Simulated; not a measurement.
## LaRhO3 (Pnma): band gap by G0W0 on HSE06

Aim: the quasiparticle gap of LaRhO3 (Pnma), starting from HSE06.

Calculated with the unnamed code; HSE06, then G0W0 on it, plane waves, PAW.

### 1. The starting structure

It takes space group Pnma (No. 62, orthorhombic). Conventional cell: a = 5.700 Å, b = 7.897 Å, c = 5.524 Å, α = 90.00°, β = 90.00°, γ = 90.00°. La has 8 O at 2.37 to 2.75 Å nearest. Rh has 6 O at 2.04 to 2.07 Å nearest. Nearest to O lie 2 Rh at 2.05 to 2.07 Å and 3 La at 2.40 to 2.75 Å. Nearest to O lie 2 Rh at 2.04 Å and 2 La at 2.37 to 2.48 Å. Farther neighbours and most contacts between anions are not listed.

The cell and positions come from the Crystallography Open Database and are kept as given unless a step says otherwise. Spin-orbit coupling is left out unless a step names it. The default PAW set here is soft_2. Its files were made with PBE.

### 2. HSE06 levels on the mesh and at listed points

HSE06 mixes in a quarter of exact exchange at short range.

This step: DFT, HSE06, plane waves, PAW.

The input, input.yaml:

```yaml
crystal:
  lattice:
    - [5.7005, 0.0, 0.0]
    - [0.0, 7.8968, 0.0]
    - [0.0, 0.0, 5.5242]
  atoms:
    - { symbol: La, position: [0.44296, 0.25, 0.51397] }
    - { symbol: La, position: [0.05704, 0.75, 0.01397] }
    - { symbol: La, position: [0.94296, 0.25, 0.98603] }
    - { symbol: La, position: [0.55704, 0.75, 0.48603] }
    - { symbol: Rh, position: [0.0, 0.0, 0.5] }
    - { symbol: Rh, position: [0.5, 0.0, 0.0] }
    - { symbol: Rh, position: [0.5, 0.5, 0.0] }
    - { symbol: Rh, position: [0.0, 0.5, 0.5] }
    - { symbol: O, position: [0.2022, 0.0475, 0.803] }
    - { symbol: O, position: [0.2978, 0.9525, 0.303] }
    - { symbol: O, position: [0.7022, 0.4525, 0.697] }
    - { symbol: O, position: [0.7978, 0.5475, 0.197] }
    - { symbol: O, position: [0.7978, 0.9525, 0.197] }
    - { symbol: O, position: [0.7022, 0.0475, 0.697] }
    - { symbol: O, position: [0.2978, 0.5475, 0.303] }
    - { symbol: O, position: [0.2022, 0.4525, 0.803] }
    - { symbol: O, position: [0.0204, 0.25, 0.4082] }
    - { symbol: O, position: [0.4796, 0.75, 0.9082] }
    - { symbol: O, position: [0.5204, 0.25, 0.0918] }
    - { symbol: O, position: [0.9796, 0.75, 0.5918] }
kpoints:
  mp_grid: { grid: [4, 2, 4] }
  band_path:
    path:
      - [0.0, 0.0, 0.0]
      - [0.5, 0.0, 0.0]
      - [0.5, 0.5, 0.0]
      - [0.0, 0.5, 0.0]
      - [0.0, 0.0, 0.5]
      - [0.5, 0.0, 0.5]
      - [0.5, 0.5, 0.5]
      - [0.0, 0.5, 0.5]
      - [0.0, 0.3, 0.0]
    npoints: 1
hamiltonian:
  xc: hse06
scf:
  occupations: { method: fixed }
  n_extra_bands: 10
output:
  eigenvalues: true
```

Command:

```bash
$ dft run input.yaml --threads 24 --pin off --max-ram 82944MiB --backend cuda --events-out ev --progress --plain --runs-dir out --devices 1 --max-vram 78GiB
```

Numbers of over 12 decimals in the logs are rounded to 6 here.

Output:

```text
scf.n_extra_bands = 10 over 92 filled bands (N_el = 184.0): the run solves 102 bands
GPUs: using 1 of 1 available (devices: 1).
Engine: dft, aarch64-unknown-linux-gnu
Pseudopotentials: kind: paw
Pseudopotential: La, paw, valence charge 11, recommended cutoff 420 eV (normal), La.paw
Pseudopotential: Rh, paw, valence charge 17, recommended cutoff 420 eV (normal), Rh.paw
Pseudopotential: O, paw, valence charge 6, recommended cutoff 420 eV (normal), O.paw
Functional definition: HSE06
  parameter a = 0.25
  parameter omega = 0.11/bohr
  exchange = pbe_x - a*pbe_x_sr(omega) + a*exact_x_sr(omega)
  correlation = pbe_c
davidson cushion auto → on  (no smearing: the cushion is to keep the highest requested band from converging to the state above it; pin scf.eigensolver.cushion to override)
[...]
Crystal: 20 atoms, lattice volume = 248.676 Å³
Basis set: ecut = 420 eV, 4875 PW (Γ)
Bands: 102, of which v1, the nominal top of the filled ones, is band 92 counted from 1 (91 counted from 0)
Symmetry: 8 space group operations
Space group: Pnma (ITA 62), of the structure as read, at distance tolerance 6.3e-5 Å
k-points: 18 of 32
Non-local potential: La, projectors of the file, l = 0: 3, l = 1: 2, l = 2: 2, l = 3: 3
Non-local potential: Rh, projectors of the file, l = 0: 3, l = 1: 2, l = 2: 2, l = 3: 1
Non-local potential: O, projectors of the file, l = 0: 2, l = 1: 2, l = 2: 1
PAW form: soft (Blöchl's): semilocal exchange-correlation on the pseudo side does not see the compensation charge
PAW frozen core: La, regenerated for the run's functional, and the local potential with it (the file was generated under x = pbe(κ = 0.804, μ = 0.219515), c = pbe(β = 0.066725))
PAW frozen core: Rh, regenerated for the run's functional, and the local potential with it (the file was generated under x = pbe(κ = 0.804, μ = 0.219515), c = pbe(β = 0.066725))
PAW frozen core: O, regenerated for the run's functional, and the local potential with it (the file was generated under x = pbe(κ = 0.804, μ = 0.219515), c = pbe(β = 0.066725))
PAW one-centre angular grid: La, 590 points (default); XC on 64 Gauss nodes
PAW one-centre angular grid: Rh, 590 points (default); XC on 64 Gauss nodes
PAW one-centre angular grid: O, 110 points (default); XC on 96 Gauss nodes
Initial density: superposition of atomic densities (neutral atoms: chi_scale 0, normalization atom), corrected by the library's trained network
Initial wavefunctions: pseudopotential atomic-orbital guess
[...]
Functional: x = pbe(κ = 0.804, μ = 0.219515), c = pbe(β = 0.066725), warm-up for x = pbe(κ = 0.804, μ = 0.219515) + 0.25 (exact − pbe) at short range (hse, ω = 0.207870 Å⁻¹), c = pbe(β = 0.066725); HSE06 as pw.x's `hse` composes it (authors' and Libxc's form: `xc: wpbeh`)
SCF iter   1: F=—  HF=-57433.698675 eV  |F-HF|=—  |Δ(HF+E_count)|=         —  Δρ=7.67e-3  dr2=3.38e-2  ethr=1.77e-3  ⟨swp⟩=5.1  Hψ=8869  notcnv=0
preconditioner: auto → none  [insulator: Δε(μ)=0.605 eV  Ē_g=10.196 eV  n_scr=66 (ndim 8)  ℏωp=28.3 eV  f_vac=0.000]
SCF iter   2: F=—  HF=-57433.711655 eV  |F-HF|=—  |Δ(HF+E_count)|=   1.30e-2  Δρ=3.71e-3  dr2=1.27e-2  ethr=1.83e-5  ⟨swp⟩=6.2  Hψ=6928  notcnv=0  defer=4
[...]
SCF iter   6: F=-57433.710821 eV  HF=-57433.710827 eV  |F-HF|=6.68e-6  |Δ(HF+E_count)|=   5.27e-6  Δρ=9.52e-5  dr2=1.40e-5  ethr=4.81e-8  ⟨swp⟩=6.4  Hψ=5225  notcnv=0  defer=27
SCF 1 stopped early in 6 iterations: F = -57433.710821 eV  dr2 = 1.40e-5
  greatest PAW one-centre occupation: 1.000 electrons in one spin orbital (limit 2), on the Rh atom at site 7 (counted from 0), in its partial waves of l = 0
[...]
hybrid outer 1: dexx = +4.165e-1 eV, tail = 1.72e-3 eV
[...]
hybrid outer 2: dexx = +4.966e-4 eV, tail = 3.24e-6 eV, Δε = 1.79e-2 eV (about 8.50e-4 eV left of the loop's levels)
[...]
SCF 4 converged in 3 iterations: F = -57458.903123 eV  dr2 = 2.08e-8
hybrid outer 3: dexx = +5.859e-7 eV, tail = 5.08e-8 eV, Δε = 6.21e-4 eV (about 9.74e-5 eV left of the loop's levels)
[...]
E sigma→0 (E₀):  -57458.903123 eV
Fermi energy:    12.741641 eV
--- Per-component energies (eV) ---
  E_band       = -960.983585
  E_kinetic    = 5176.433335
  E_local      = -13721.507109  (includes V_loc(G=0)·N_el)
  E_nonlocal   = 2358.941923
  E_hartree    = 5102.853851
  E_xc         = -1870.514929
  E_vxc        = -2256.385629  (∫ρ·V_xc dr)
  E_exx        = -572.811540  (= α·E_x^exact, valence–valence)
  E_paw        = -37824.893958  (= ΣΔE_a)
  E_vpaw       = -1578.597958  (= ΣTr[D̂ρ^β])
  E_aug_tail   = 0.034022  (compensation charges beyond the density's cutoff)
  E_ewald      = -16104.363323
  E_core_change = -3.075396  (= ΣΔE_core)
  E_smearing   = -0.000000  (= −TS)
  E_closure    = 0.000000  (closes the sum)
  Σ components = -57458.903123   (vs F -57458.903123, Δ=0.00e0)
--- Band table (eV; the first three rows and the last of 18) ---
  k-point 0: bands = ["-70.1570", "-70.1570", "-70.1568", "-70.1568", "-36.6780", "-36.6779", "-36.6737", "-36.6735", "-36.6605", "-36.6596", "-36.6573", "-36.6566", "-36.6353", "-36.6334", "-36.6329", "-36.6311", "-20.3907", "-20.3214", "-20.2463", "-20.1987", "-8.1180", "-7.5954", "-7.5072", "-7.5067", "-7.4190", "-7.3939", "-7.0302", "-7.0210", "-6.8556", "-6.7995", "-6.6201", "-6.5769", "-3.1590", "-3.1097", "-3. [...]
  k-point 1: bands = ["-70.1570", "-70.1569", "-70.1569", "-70.1568", "-36.6779", "-36.6779", "-36.6736", "-36.6735", "-36.6600", "-36.6592", "-36.6577", "-36.6570", "-36.6351", "-36.6337", "-36.6327", "-36.6314", "-20.3686", "-20.3061", "-20.2628", "-20.2157", "-7.9700", "-7.8459", "-7.6830", "-7.4326", "-7.2679", "-7.2216", "-7.1717", "-7.0952", "-6.8445", "-6.8128", "-6.7401", "-6.6568", "-3.0924", "-3.0364", "-3. [...]
  k-point 2: bands = ["-70.1570", "-70.1570", "-70.1569", "-70.1569", "-36.6778", "-36.6778", "-36.6735", "-36.6735", "-36.6589", "-36.6589", "-36.6581", "-36.6581", "-36.6344", "-36.6344", "-36.6321", "-36.6321", "-20.3189", "-20.3189", "-20.2558", "-20.2558", "-7.8961", "-7.8961", "-7.5878", "-7.5878", "-7.3096", "-7.3096", "-7.0497", "-7.0497", "-6.9257", "-6.9257", "-6.7432", "-6.7432", "-3.0048", "-3.0048", "-2. [...]
  k-point 17: bands = ["-70.1569", "-70.1569", "-70.1569", "-70.1569", "-36.6757", "-36.6757", "-36.6757", "-36.6757", "-36.6586", "-36.6586", "-36.6586", "-36.6586", "-36.6331", "-36.6331", "-36.6331", "-36.6331", "-20.2857", "-20.2857", "-20.2857", "-20.2857", "-7.9477", "-7.9477", "-7.9477", "-7.9477", "-7.0631", "-7.0631", "-7.0631", "-7.0631", "-6.7666", "-6.7666", "-6.7666", "-6.7666", "-2.8722", "-2.8722", "-2 [...]
```

Elapsed: 26 s, on 1 × NVIDIA GB200 (shared by 2 runs) with 24 threads of Arm Neoverse V2, shared host; peak memory 2.7 GiB.

This step gave:

- gap: 2.133 eV
- valence top at: Γ
- conduction bottom at: Γ
- least direct gap: 2.133 eV
- exact-exchange fraction: 0.25

Over mesh and listed points the gap is 2.133 eV, direct, at k = Γ.

[end of part 1 of 2]

[Paths, hosts, dates, memory and timing lines, banners, echoed tables and standing remarks are left out of the program output.]

[Logs are printed without paths, hosts, clocks, repeated set-up lines and the standing remarks that a program may print on its own settings, such as how far it seeks lower states.]

[Runs of the session that timed out or met a known fault of the program may be left out.]

[Cells called generated may have been cut or substituted from an entry of the Crystallography Open Database or the Materials Project.]

[Hosts, paths, dates, database ids (printed as entryN), source tags and the programs' standing remarks are cut or masked in the printed files.]

[Where an RPA ε∞ is given, it is that of the G0W0 mesh and is not shown converged in it. Names of k-points follow the symmetry that the program found, which can be lower than the space group named. Band edges on a path are those of the sampled points; other points can move an edge, and change direct to indirect where valleys lie close.]

[Hybrid gaps are those of their k-mesh and are not shown converged in it.]
